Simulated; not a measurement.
# Formation energy and levels of the interstitial Na_i (void) in C (Fd-3m)

Wanted: the transition levels of a interstitial in C (Fd-3m), from a cell of 128 host atoms with 1 Na put in.

Calculated with an electronic-structure code; place-levels on PBEsol runs: charge-transition levels and formation energies with image-charge correction and potential alignment at the atomic sites; PAW set soft_1.

The experiments to compare with:

“Fermi level pinning by defects can explain the large reported carbon 1s binding energy variations in diamond” (2019, arxiv:1902.02958) quotes from earlier work for C, diamond (bulk crystal): band gap (band gap, experimental literature value) 5.5 eV [literature value quoted in passing in the introduction; temperature not stated].

### Step 1. Set-up

The cell holds 129 atoms: 128 C and 1 Na. Its edges and angles: a = 10.052 Å, b = 10.052 Å, c = 10.052 Å, α = 60.0°, β = 60.0°, γ = 60.0°. It derives from C (space group Fd-3m). Nearest the centre at fractional (0.188, 0.688, 0.688): Na129 at 0.00 Å, C61 at 1.54 Å, C55 at 1.54 Å, C31 at 1.54 Å, C63 at 1.54 Å, C54 at 1.78 Å, C56 at 1.78 Å, C62 at 1.78 Å.

Known beforehand: the electronic dielectric constant, 5.87, and the static one, 5.87, from a response run on this crystal (DFPT, PBEsol) at that run's own cell.

The cell's shortest repeat is 10.1 Å.

### Step 2. Charge states

A transition level is the Fermi level at which two charge states cost the same, so each charge needs its own total energy, at its own relaxed structure.

Random displacements of about 0.05 Å break the site symmetry at the start, so that the relaxation can reach a distorted minimum if there is one. Forces are taken at one point at (¼, ¼, ¼). The cell holds 1 electron fewer than the neutral one, with a uniform background that keeps it neutral on the whole.

The sampling was tested on the host first: at the k-points planned (1x1x1 shifted 0.25 0.25 0.25) its energy lies 0.034 eV an atom from the dense-mesh value, so the final energies take a denser sampling.

One of the inputs; charge, spin and start change from state to state.

qp1.relax/input.yaml

```yaml
crystal:
  lattice:
    - [0.0, 1.77688093, 1.77688093]
    - [1.77688093, 0.0, 1.77688093]
    - [1.77688093, 1.77688093, 0.0]
  atoms:
    - { symbol: C, position: [0.0, 0.0, 0.0] }
    - { symbol: C, position: [0.25, 0.25, 0.25] }
  supercell: [4, 4, 4]
  defects:
    - { interstitial: { symbol: Na, position: [0.1875, 0.6875, 0.6875] } }
total_charge: 1
basis:
  ecutwfc: 420
  xc_grid: 2
hamiltonian:
  xc: pbesol
  pseudopotentials: { kind: paw, paw: { folder: soft_1 }, xc_functional: pbe }
kpoints:
  mp_grid: { grid: [1, 1, 1], shift: [0.25, 0.25, 0.25] }
scf:
  occupations: { method: fixed }
  max_iter: 80
output:
  forces: true
  charged_corrections: { epsilon: 5.87, static_epsilon: 5.87 }
relax:
  f_tol: 0.02
  max_steps: 80
  random_displacement: { amplitude: 0.05, seed: 1312 }
checkpoint:
  write: "../qp1.relax.run"
  compress: false
  write_wavefunctions: true
  write_every: 100000
```

The run is started by

```sh
$ dft run input.yaml --threads 4 --pin off --max-ram 7536MiB --backend cpu --events-out ev --progress --plain --runs-dir out
```

The relaxed structure is kept and the sampling changed to a 2×2×2 shifted mesh.

The run of this state that the levels use, under PBEsol:

qp1.point/input.yaml

```yaml
crystal:
  checkpoint: "../qp1.relax.run"
  host: checkpoint
total_charge: 1
basis:
  ecutwfc: 420
  xc_grid: 2
hamiltonian:
  xc: pbesol
  pseudopotentials: { kind: paw, paw: { folder: soft_1 }, xc_functional: pbe }
kpoints:
  mp_grid: { grid: [2, 2, 2], shift: [0.5, 0.5, 0.5] }
scf:
  occupations: { method: fermi_dirac, width: 0.01 }
  max_iter: 80
output:
  forces: true
  eigenvalues: true
  charged_corrections:
    epsilon: 5.87
    static_epsilon: 5.87
    defect_position: [0.1875, 0.6875, 0.6875]
  eigenstates: { localisation: true }
  populations: true
  band_densities: [{ bands: [v1, v1] }, { bands: [c1, c1] }]
  write_density: true
  write_potential: true
  volumetric_format: npy
checkpoint:
  read: "../qp1.relax.run"
  write: "../qp1.point.run"
  compress: false
  write_wavefunctions: false
  write_every: 100000
```

Relaxations under PBEsol at one point at (¼, ¼, ¼); times on 4 threads of Arm Neoverse V1, shared host:

```csv
charge,moment (μB),occupations,outcome,steps,largest displacement against the far atoms (Å),time
0,1,fixed,converged,11,0.37,5.6 min
+1,0,fixed,converged,7,0.18,1.7 min
```

Single points under PBEsol at a 2×2×2 shifted mesh; times on 4 threads of Arm Neoverse V1, shared host:

```csv
charge,moment (μB),occupations,outcome,time
0,1,fermi-dirac,converged,4.3 min
+1,0,fermi-dirac,converged,2.1 min
```

Distances (Å) from Na129 to the nearest atoms after relaxation with PBEsol:

```csv
charge,moment (μB),1.,2.,3.,4.,5.,6.
0,1,C 1.72,C 1.72,C 1.76,C 1.76,C 1.86,C 1.91
+1,0,C 1.72,C 1.72,C 1.72,C 1.72,C 1.90,C 1.90
```

### Step 3. place-levels, PBEsol

A charged cell interacts with its images and the background, and its potential has another zero than the host's. place-levels removes the first by a point-charge model, screened by the static dielectric constant since the ions have relaxed around the charge, and the second by comparing potentials at atoms far from the defect.

The host is a run of the defect-free crystal in the same cutoffs, grids and k-points, so that basis and sampling errors cancel in part in the differences. The host is run in a cell of 2 atoms on a matching mesh. Its band edges are searched through the zone by a band path, so the gap is smaller than, or equal to, that on the mesh. Chemical potentials are energies per atom of Na (bcc), run with the same functional and cutoff.

levels.point.yaml

```yaml
host:
  run: host.point.run
states: [q0_M1.point.run, qp1.point.run]
geometry_from:
  q0_M1.point.run: q0_M1.relax.run
  qp1.point.run: qp1.relax.run
  host.point.run: host.relax.run
chemical_potentials:
  Na:
    energy: -1475.868459
    dataset: <sha256 of the dataset>
epsilon: 5.87
static_epsilon: 5.87
vertical:
  - { from: qp1.point.run, to: qp1.point_neutral.run }
```

The run is started by

```sh
$ dft place-levels levels.point.yaml -- --threads 4 --pin off --max-ram 7536MiB
```

Numbers of over 12 decimals in the logs are rounded to 6 here.

Output:

```text
[... repeated set-up lines and file paths are left out, and long positions are rounded to six places ...]
(+1/0) 3.328 eV above the valence edge, 0.692 eV under the conduction edge
formation energy of charge +1: +15.281 eV with the Fermi level at the valence edge
formation energy of charge 0: +18.609 eV with the Fermi level at the valence edge
vertical +1 to 0: no energy, since no alignment is typed
  the change from vertical[0].from (qp1.point.run) to vertical[0].to (qp1.point_neutral.run): by its potential at epsilon 5.87 it stands at 0.216 0.715 0.714, with an rms radius of about 3.6 Å (2.1 2.1 2.1 Å across the planes of the cell's vectors); [...]
  edges by pbesol, gap 4.020 eV; the host is sampled to repeats of 20.10 Å
  the defect's cells are sampled to repeats of 20.10 Å, like sampling
  charge +1: -33047.7232 eV with its correction of +0.532 eV, at epsilon 5.87, aligned at sites: +0.1367 eV, mean over 46 atomic sites at or beyond 5.03 Å from the defect at [0.1875, 0.6875, 0.6875], with +0.000000 for the charge's moments and without [...]
  charge 0: +0.053 eV for its dipole among its images, +0.000 omitted
  of states[1] (qp1.point.run): it parts from the run at its places by a charge that spreads by about 2.1 Å along one vector (1.4 Å or more is wide), by its potential at epsilon 5.87, taken for that of held ions (one typed too small widens it), where the cell [...]
  of states[0] (q0_M1.point.run): the far atoms show a dipole or second moment of the defect's charge, for which the correction takes or leaves out 0.053 eV: further moments aren't read, and the relaxed atoms' own pattern can pass for one, so compare a larger [...]
  of vertical[0].from (qp1.point.run): it parts from the run at its places by a charge that spreads by about 2.1 Å along one vector (1.4 Å or more is wide), by its potential at epsilon 5.87, taken for that of held ions (one typed too small widens it), where [...]
  vertical[0].to (qp1.point_neutral.run): levels filled in part (TS 0.005 eV): its energy is of no whole electron's
```

It took 0.34 s on 4 threads of Arm Neoverse V1, shared host.

Levels between the charges placed, in eV above the valence top:

```csv
,gap (eV),(+1/0)
PBEsol,4.02,3.33
```

Corrections by state:

```csv
charge,moment (μB),image terms and alignment (eV),band filling (eV),ε used,"over the lowest of its charge, as the program ranks them, band filling apart (eV)"
+1,0.0,0.532,-,5.87,0.000
0,1.0,0.053,-,-,0.000
```

The charged structures listed were also run neutral, and place-levels reads from each pair, by the potential or the spins, how wide the charge is by which they differ; that can be the carrier of either run.

```csv
charge,rms radius (Å),spread where it is widest against the cell (Å),wide from (Å),reading
+1,3.6,2.09,1.42,wide
```

The neutral runs of these pairs need not share the spin of the lowest neutral state, and very wide values only mean spread over the cell.

From the program's caveats on the states, each cut to its opening words:

- charge +1: it parts from the run at its places by a charge that spreads by about 2.1 Å along one vector (1.4 Å or more is wide), by its potential at epsilon 5.87, taken [...]
- charge 0 (1 μB): the far atoms show a dipole or second moment of the defect's charge, for which the correction takes or leaves out 0.053 eV: further moments aren't read, and [...]

Chemical potentials of the elements' reference phases, run alike. Formation energy by charge state (elemental references; gap 4.02 eV):

```csv
charge,at valence top (eV),at conduction bottom (eV),correction included (eV)
+1,15.28,19.30,0.53
0,18.61,18.61,0.05
```

Fermi level (eV), lowest formation energy (eV) and a bar from the least value:
```
     0.00      15.28 
     0.37      15.65 ###
     0.73      16.01 #######
     1.10      16.38 ##########
     1.46      16.74 #############
     1.83      17.11 ################
     2.19      17.48 ####################
     2.56      17.84 #######################
     2.92      18.21 ##########################
     3.29      18.57 ##############################
     3.65      18.61 ##############################
     4.02      18.61 ##############################
```

### Step 4. Effect of the sampling

The relaxations' own energies give the levels at their sampling, for comparison.

levels.relax_mesh.yaml

```yaml
host:
  run: host.relax.run
states: [q0_M1.relax.run, qp1.relax.run]
chemical_potentials:
  Na:
    energy: -1475.868459
    dataset: <sha256 of the dataset>
```

The run is started by

```sh
$ dft place-levels levels.relax_mesh.yaml -- --threads 4 --pin off --max-ram 7536MiB
```

Output:

```text
(+1/0) 3.134 eV above the valence edge, 0.877 eV under the conduction edge
formation energy of charge +1: +15.288 eV with the Fermi level at the valence edge
formation energy of charge 0: +18.422 eV with the Fermi level at the valence edge
  edges by pbesol, gap 4.011 eV; the host is sampled to repeats of 10.05 Å
[... the lines on each state left out ...]
```

Run time: 0.13 s. Hardware: 4 threads.

Levels between neighbouring charges, in eV above the valence top:

```csv
,gap (eV),(+1/0)
"one point at (¼, ¼, ¼)",4.01,3.13
a 2×2×2 shifted mesh,4.02,3.33
```

Going from one point at (¼, ¼, ¼) to a 2×2×2 shifted mesh moves the levels that carry no band-filling term by up to 0.19 eV and formation energies against the elements by up to 0.19 eV.

### Step 5. What came out

```json
{"gap of the host": "4.02 eV (PBEsol)", "level (plus 1/0)": "3.33 eV above the valence top", "lowest of the charges placed, just above the valence top (0.02 eV)": "+1", "lowest of the charges placed, just below the conduction bottom (0.02 eV)": "0", "lowest formation energy at mid-gap of the charges run, elemental references": "17.29 eV"}
```

Of the charges placed (0 and +1), the lowest changes at 3.33 eV (+1/0) above the valence top, in a gap of 4.02 eV. Charges above +1 and below 0 were not placed, so these runs say nothing of levels that involve them. States placed: +1 at 0 μB; 0 at 1 μB. Other spin states or structures, where not listed, weren't placed. Na is taken at its element; compounds, which aren't counted here, bound the chemical potentials and would shift these formation energies. Going from one point at (¼, ¼, ¼) to a 2×2×2 shifted mesh moves the levels that carry no band-filling term by up to 0.19 eV and formation energies against the elements by up to 0.19 eV. What this leaves open: PBEsol makes the gap too small and tends to spread out bound carriers; force components of up to 0.12 eV/Å remain in a run at the final settings.

Computed beside measured:

| quantity | measured | PBEsol |
| --- | --- | --- |
| band gap (least gap of the host) (eV) | 5.5 | 4.02 (-1.48 eV) |

Measured values from arxiv:1902.02958 (2019).

How well it matches: The band gap is off by -1.48 eV: a clear miss. Local and semilocal functionals usually give gaps below the measured ones. Zero-point and thermal motion shift the measured gap.

[Logs are printed without paths, hosts, clocks, repeated set-up lines and the standing remarks that a program may print on its own settings, such as how far it seeks lower states.]

[Hosts, paths, dates, database ids (printed as entryN), source tags and the programs' standing remarks are cut or masked in the printed files.]

[Where a table of states has a column of steps, it counts the stored structures, which are thinned; the runs took as many ionic steps or more.]

[A defect's name tells the site on which it was built; relaxed atoms can leave that site.]

[For some hosts the program warned that the k-mesh of the response run may be too coarse for force constants and the static dielectric constant; such warnings are not shown here.]
